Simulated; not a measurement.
# InSe (layers cut from the bulk crystal): band gap by G0W0 on PBE, part 2 of 2

Aim: the quasiparticle gap of InSe (layers cut from the bulk crystal), starting from PBE.

PBE, then G0W0 on it, plane waves, PAW. Known limits of the many-body steps: not at the basis limit; coarse mesh for a sheet; no spin-orbit coupling.

So far. Step 3 (Bands along the symmetry lines): The gap is indirect, with the least direct gap 0.07 eV higher.

## 4. G0W0 on the 6×6×1 mesh

G0W0 replaces the xc potential by the self-energy, built once from these orbitals. Only a window of levels is corrected, while the sums run over the empty bands that the input names.

This step: G0W0 on PBE, plane waves, PAW.

input.yaml reads:

```yaml
crystal:
  lattice:
    - [4.0283608186, 0.0, 0.0]
    - [-2.0141804093, 3.4886628045, 0.0]
    - [0.0, 0.0, 34.0]
  atoms:
    - { symbol: Se, position: [0.3333333333, 0.6666666667, 0.4208345916] }
    - { symbol: In, position: [0.6666666667, 0.3333333333, 0.4589064024] }
    - { symbol: In, position: [0.6666666667, 0.3333333333, 0.5410935976] }
    - { symbol: Se, position: [0.3333333333, 0.6666666667, 0.5791654084] }
  periodic: [true, true, false]
kpoints:
  mp_grid: { grid: [6, 6, 1] }
hamiltonian:
  xc: pbe
scf:
  occupations: { method: fixed }
  convergence: { dr2_threshold: 1.0e-10 }
gw:
  n_empty_bands: 635
  ecut_chi: 70.0
  qp_bands: [v2, c2]
  qp_kpoints: band_edges
  screening: { model: contour_deformation }
```

Started as:

```bash
> dft run input.yaml --threads 3 --pin off --max-ram 92160MiB --backend cuda --events-out ev --progress --plain --runs-dir out --devices 1 --max-vram 13GiB
```

Numbers of over 12 decimals in the logs are rounded to 6 here.

Output:

```text
GPUs: using 1 of 1 available (devices: 1).
[...]
GPU FFT provider: cuFFT
GPU libraries: cuBLAS 13.8.2, cuFFT 12.4.0, cuSOLVER 12.3.4
Crystal: 4 atoms, lattice volume = 477.822 Å³
Basis set: ecut = 420 eV, 9353 PW (Γ)
Bands: 35, of which v1, the nominal top of the filled ones, is band 29 counted from 1 (28 counted from 0)
Symmetry: 12 space group operations
[...]
k-points: 7 of 36 (time reversal used)
[...]
GPU buffer pool allocated for 174960 grid points (all kernels)
[...]
SCF iter   1: F=—  HF=-22135.921318 eV  |F-HF|=—  |Δ(HF+E_count)|=         —  Δρ=1.03e-3  dr2=1.07e-2  ethr=1.77e-3  ⟨swp⟩=6.9  Hψ=996  notcnv=0  defer=28
[...]
SCF iter   9: F=-22135.920506 eV  HF=-22135.920506 eV  |F-HF|=2.84e-10  |Δ(HF+E_count)|=   4.95e-9  Δρ=1.13e-7  dr2=4.71e-11  ethr=1.00e-12  ⟨swp⟩=19.7  Hψ=1443  notcnv=0
SCF 1 converged in 9 iterations: F = -22135.920506 eV  dr2 = 4.71e-11
[...]
the band table was solved once the SCF had ended and its energy, with any forces and stress, was formed, with the checks that follow a solve (1296 applications of the Hamiltonian). They found nothing against the state; the energy, forces and stress were not computed again (output.eigenvalues in the input reference)
[...]
G₀W₀ screening: q 1/7
[... further progress lines ...]
SCF converged after 9 iterations
Free energy (F): -22135.920506 eV
[...]
Internal energy: -22135.920506 eV  (E = F + TS)
E sigma→0 (E₀):  -22135.920506 eV
Fermi energy:    -5.989695 eV
[...]
--- Band table (eV; the first three rows and the last of 7) ---
  k-point 0: bands = [... 25 lower, -6.4380, -6.3644, -6.3644, -6.0582, -4.3649, -3.1480, -0.9145 (-0.9145°), -0.9145 (-0.9145°), ... 2 higher]
  k-point 1: bands = [... 25 lower, -7.3828, -6.7430, -6.6352, -5.9897, -3.4505, -2.4826, -1.5786 (-1.5786°), -0.7128 (-0.7128°), ... 2 higher]
  k-point 2: bands = [... 25 lower, -7.6798, -7.2543, -7.0964, -6.3291, -3.4726, -3.3491, -1.4467, -1.1607, ... 2 higher]
  k-point 6: bands = [... 25 lower, -8.7162, -7.7044, -7.2465, -7.0576, -3.4140, -2.8801, -1.9427, -0.9336, ... 2 higher]
  ° read free of the cell's end (the report's vacuum.weakly_bound_levels)
--- G₀W₀: contour deformation, 6 samples at zero and on the imaginary axis and 2 off it, 36 q-points, 635 empty bands' worth ---
  eigenvalues of the whole cell's RPA ε∞ on this k-mesh (on a slab, of 1 + 4πα/V) = 1.2069, 2.7301, 2.7301; static W/v taken at q = 0 is 0.544426
  gw.qp_kpoints: band_edges: 6 of 7 stored k-points solved, in 1 pass; an edge of the gap read off the rows below is read off those points alone
    valence top: of the k-points left out ik 5 came nearest to being solved in a further pass, in band 29 (counted from 1, as in the quasiparticle table): it holds the edge there only if its correction is more favourable than any solved in that band by at least 0.711 eV; those differ by 0.080 eV
    conduction bottom: of the k-points left out ik 5 came nearest to being solved in a further pass, in band 30 (counted from 1, as in the quasiparticle table): it holds the edge there only if its correction is more favourable than any solved in that band by at least 0.943 eV; those differ by 0.392 eV
    ik  band        ε_KS         Σx   Σc(E_QP)       V_xc       Z   E_QP_lin       E_QP  E_QP is
     0    28     -6.3644   -17.9149     1.7009   -15.6139  0.7371    -6.9744    -6.9644  root
     0    29     -6.0582   -15.2784     1.3073   -13.2962  0.7423    -6.7457    -6.7331  root
     0    30     -4.3649    -9.9051    -2.8088   -13.2426  0.7727    -3.8310    -3.8362  root
     0    31     -3.1480    -8.1287    -3.4263   -12.1055  0.7775    -2.5921    -2.5975  root
     1    28     -6.6352   -17.7022     1.7799   -15.2952  0.7342    -7.2739    -7.2622  root
     1    29     -5.9897   -15.5535     1.2978   -13.5818  0.7441    -6.6759    -6.6636  root
     1    30     -3.4505   -10.6466    -3.0634   -14.3401  0.7616    -2.8110    -2.8203  root
     1    31     -2.4826    -7.4130    -3.5710   -11.4969  0.7690    -1.9620    -1.9697  root
     2    28     -7.0964   -17.4281     1.9370   -14.8244  0.7282    -7.7776    -7.7631  root
     2    29     -6.3291   -15.5853     1.3209   -13.5737  0.7432    -7.0331    -7.0197  root
     2    30     -3.4726    -7.1534    -3.1665   -10.7083  0.7756    -3.0808    -3.0842  root
     2    31     -3.3491   -10.1686    -3.2863   -14.0995  0.7634    -2.6946    -2.7046  root
     3    28     -7.2986   -17.3250     2.0075   -14.6366  0.7253    -7.9953    -7.9795  root
     3    29     -6.9117   -14.9345     1.4111   -12.7843  0.7399    -7.6682    -7.6508  root
     3    30     -3.6647    -9.8285    -3.2091   -13.6456  0.7688    -3.0485    -3.0568  root
     3    31     -3.6575    -7.8328    -3.0056   -11.2148  0.7719    -3.2779    -3.2810  root
     4    28     -7.3277   -17.0662     1.9522   -14.4342  0.7248    -8.0240    -8.0074  root
     4    29     -6.1154   -15.7862     1.3155   -13.7954  0.7439    -6.8031    -6.7905  root
     4    30     -2.9336   -11.0079    -3.3744   -15.0950  0.7533    -2.2070    -2.2209  root
     4    31     -2.6511    -7.5431    -3.3470   -11.3314  0.7661    -2.2046    -2.2099  root
     6    28     -7.2465   -16.8278     2.2052   -13.9260  0.7085    -7.9636    -7.9431  root
     6    29     -7.0576   -14.8603     1.3196   -12.7865  0.7469    -7.8285    -7.8118  root
     6    30     -3.4140    -6.9279    -3.0531   -10.3020  0.7733    -3.0907    -3.0930  root
     6    31     -2.8801   -10.3925    -3.4831   -14.5777  0.7593    -2.1651    -2.1781  root
```

Elapsed: 65 s, on 1 × NVIDIA H100 80GB HBM3 (shared by 6 runs) with 3 threads of AMD EPYC 7R13 (Zen 3), shared host; peak memory 2.5 GiB; 98 s of CPU time.

Numbers from this step:

* bands summed: 664
* plane waves in the screening matrix: 641
* q-points in the mesh: 36
* G0W0 gap on the mesh: 2.827 eV
* k of the valence top: 0, 0.1667, 0
* k of the conduction bottom: 0, 0, 0
* starting gap on the mesh: 1.625 eV
* Z at the valence top: 0.7441
* Z at the conduction bottom: 0.7727
* least direct G0W0 gap on the computed points: 2.897 eV

The gap on the mesh goes from 1.62 eV to 2.83 eV, a correction of +1.20 eV. Between the two edge states, bare exchange in place of the xc potential would open the gap by 5.31 eV, and correlation takes back 4.11 eV.

Limits: finite bands, cutoff and mesh; coarse mesh for a sheet; no spin-orbit coupling. v1 is the top filled band, c1 the lowest empty one. The levels before and after the correction (eV, zero at the valence-band top of each column):

```
           conduction bottom  valence top
Kohn-Sham               1.62         0.00
     G0W0               2.83         0.00
```

```
                    level  occupation  energy (eV)
Kohn-Sham            Γ v2           2       -0.375
Kohn-Sham            Γ v1           2       -0.069
Kohn-Sham            Γ c1           0        1.625
Kohn-Sham            Γ c2           0        2.842
Kohn-Sham  (0 0.167 0) v2           2       -0.646
Kohn-Sham  (0 0.167 0) v1           2        0.000
Kohn-Sham  (0 0.167 0) c1           0        2.539
Kohn-Sham  (0 0.167 0) c2           0        3.507
     G0W0            Γ v2           2       -0.301
     G0W0            Γ v1           2       -0.069
     G0W0            Γ c1           0        2.827
     G0W0            Γ c2           0        4.066
     G0W0  (0 0.167 0) v2           2       -0.599
     G0W0  (0 0.167 0) v1           2        0.000
     G0W0  (0 0.167 0) c1           0        3.843
     G0W0  (0 0.167 0) c2           0        4.694
```

The parts of the quasiparticle energy at the two band edges (eV; QP = start + Σx + Σc − Vxc):

```
 run               edge  start      Σx     Σc     Vxc     Z     QP
G0W0        valence top  -5.99  -15.55   1.30  -13.58  0.74  -6.66
G0W0  conduction bottom  -4.36   -9.91  -2.81  -13.24  0.77  -3.84
```

## 5. What spin-orbit coupling does to the gap

Spin-orbit coupling can split or shift the edges; a non-collinear run measures by how much.

This step: DFT, PBE with spin-orbit coupling, plane waves, PAW.

input.yaml, the sections that differ from step 4:

```yaml
kpoints:
  mp_grid: { grid: [6, 6, 1] }
  band_path:
    path:
      - [0.0, 0.0, 0.0]
      - [0.5, 0.0, 0.0]
      - [0.3333333333, 0.3333333333, 0.0]
      - [0.1, 0.1, 0.0]
    npoints: 1
scf:
  occupations: { method: fixed }
  n_extra_bands: 10
magnetization:
  noncollinear: true
  spin_orbit: true
output:
  eigenvalues: true
  forces: true
  stress: true
# crystal, hamiltonian: as in step 4
# gw: removed
```

Output:

```text
[...]
GPUs: using 1 of 1 available (devices: 1).
[...]
non-collinear run that drives no moment, with spin-orbit: no starting moment large enough to seed its density (crystal.atoms[].spin), no starting occupations that ask for one, no magnetisation constraint and no magnetic field, so the semilocal B_xc is pinned to zero
[...]
GPU FFT provider: cuFFT
GPU libraries: cuBLAS 13.8.2, cuFFT 12.4.0, cuSOLVER 12.3.4
Crystal: 4 atoms, lattice volume = 477.822 Å³
Basis set: ecut = 420 eV, 9353 PW (Γ), exchange–correlation on 54×54×480 points (8 copies of the dense FFT grid, shifted against one another)
Bands: 68, of which v1, the nominal top of the filled ones, is band 58 counted from 1 (57 counted from 0)
Symmetry: 12 space group operations + 12 with time reversal
[...]
k-points: 7 of 36 (time reversal used)
Projection manifold: j_resolved (fully-relativistic pseudo-atomic orbitals)
[...]
GPU buffer pool allocated for 174960 grid points (all kernels)
[...]
SCF iter   1: F=—  HF=-22140.564489 eV  |F-HF|=—  |Δ(HF+E_count)|=         —  Δρ=1.49e-2  dr2=2.02e0  dr2_m=0.00e0 (ungated)  ethr=3.10e-3  |M|=0.00e0 ∫|m|=0.00e0 μB  |m|>n=0.0e0 m-floor=0.0e0 τ_xc=0.0e0  β_m=0.30  ⟨swp⟩=7.6  Hψ=2357  notcnv=0  defer=42
[...]
spin=Noncollinear: Resta preconditioning applied to the charge; magnetization (m_x, m_y, m_z) channels mix plain (no charge-response kernel on spin).
[...]
SCF converged after 9 iterations
Magnetization: |M| = 0.0000 μB,  M = (+0.0000, +0.0000, +0.0000) μB
Absolute magnetization: 0.0000 μB (∫|m|)
  site 0: m = (+0.0000, +0.0000, +0.0000) μB, |m| = 0.0000 μB  (R = 1.10 Å)
  site 1: m = (+0.0000, +0.0000, +0.0000) μB, |m| = 0.0000 μB  (R = 1.10 Å)
  site 2: m = (+0.0000, +0.0000, +0.0000) μB, |m| = 0.0000 μB  (R = 1.10 Å)
  site 3: m = (+0.0000, +0.0000, +0.0000) μB, |m| = 0.0000 μB  (R = 1.10 Å)
Free energy (F): -22140.094293 eV
[...]
Internal energy: -22140.094293 eV  (E = F + TS)
E sigma→0 (E₀):  -22140.094293 eV
Fermi energy:    -5.963052 eV
[...]
--- Forces (eV/Å), atoms counted from 1 ---
  atom   1  Se     0.00000000     0.00000000    -0.06981667
  atom   2  In     0.00000000    -0.00000000    -0.05500733
  atom   3  In     0.00000000    -0.00000000     0.05500733
  atom   4  Se     0.00000000     0.00000000     0.06981667
  max |Σ_I F_I| component: 1.62e-17 eV/Å
--- 2D stress c σ (N/m, compression-positive) ---
        1.077867       0.000000       0.000000
        0.000000       1.077867       0.000000
        0.000000       0.000000       0.000000
  P = ½ c Tr σ = 1.0779 N/m
--- Band table (eV; the first three rows and the last of 7) ---
  k-point 0: bands = [... 54 lower, -6.2195, -6.2195, -5.9907, -5.9907, -4.3566, -4.3566, -3.1553, -3.1553, ... 6 higher]
  k-point 1: bands = [... 54 lower, -6.6424, -6.6424, -5.9631, -5.9631, -3.4425, -3.4425, -2.4929, -2.4929, ... 6 higher]
  k-point 2: bands = [... 54 lower, -7.1093, -7.1093, -6.3110, -6.3110, -3.4750, -3.4750, -3.3385, -3.3385, ... 6 higher]
  k-point 6: bands = [... 54 lower, -7.2767, -7.2203, -7.1003, -7.0068, -3.4193, -3.3955, -2.9460, -2.8090, ... 6 higher]
  ° read free of the cell's end (the report's vacuum.weakly_bound_levels)
```

Elapsed: 10 s, on 1 × NVIDIA H100 80GB HBM3 (shared by 6 runs) with 3 threads; peak memory 1.2 GiB; 12 s of CPU time.

Numbers from this step:

* gap: 1.600 eV
* valence top at: k = (0.100, 0.100, 0.000)
* conduction bottom at: Γ
* least direct gap: 1.634 eV
* cell height: 34 Å
* thickness between outer atoms: 5.383 Å
* ionisation potential (top face): 5.957 eV
* electron affinity (top face): 4.357 eV

The gap stands −0.02 eV against PBE.

With spin-orbit coupling the PBE gap goes from 1.622 eV to 1.600 eV, a change of −0.021 eV, read at the same corners and edge points and on the mesh. Added to the G0W0 gap, 2.824 eV (2.827 eV on the mesh, less 0.003 eV for edges off it), it gives 2.803 eV.

## 6. Results

| Property | Result |
| --- | --- |
| PBE gap | 1.62 eV, indirect |
| G0W0 gap on the mesh | 2.83 eV, from k = (0.000, 0.167, 0.000) to k = Γ |
| with the spin-orbit change | 2.80 eV |
| GW settings | 6×6×1 mesh, 635 empty bands, screening to 70 eV |
| known limits | not at the basis limit; coarse mesh for a sheet |

The correction moves the gap on the mesh from 1.62 eV to 2.83 eV (+1.20 eV): the valence edge shifts by −0.67 eV and the conduction edge by +0.53 eV on the run's own scale; in a sheet such absolute shifts are far from their band limit. Z is 0.74 and 0.77 at the edges, as usual for well-defined quasiparticles. The GW step took 65 s, about 6.1 times the 11 s of the PBE step. The run is at finite bands, cutoff and mesh; with a second rung (283 bands and 38 eV gave 2.81 eV, 664 bands and 70 eV 2.83 eV), a line in one over the bands estimates the limit at 2.84 eV on this mesh. The mesh in the plane is coarse for a sheet; gap and any exciton binding can still move on denser ones.

[Paths, hosts, dates, memory and timing lines, banners, echoed tables and standing remarks are left out of the program output.]

[Logs are printed without paths, hosts, clocks, repeated set-up lines and the standing remarks that a program may print on its own settings, such as how far it seeks lower states.]

[Runs of the session that timed out or met a known fault of the program may be left out.]

[Cells called generated may have been cut or substituted from an entry of the Crystallography Open Database or the Materials Project.]

[Hosts, paths, dates, database ids (printed as entryN), source tags and the programs' standing remarks are cut or masked in the printed files.]
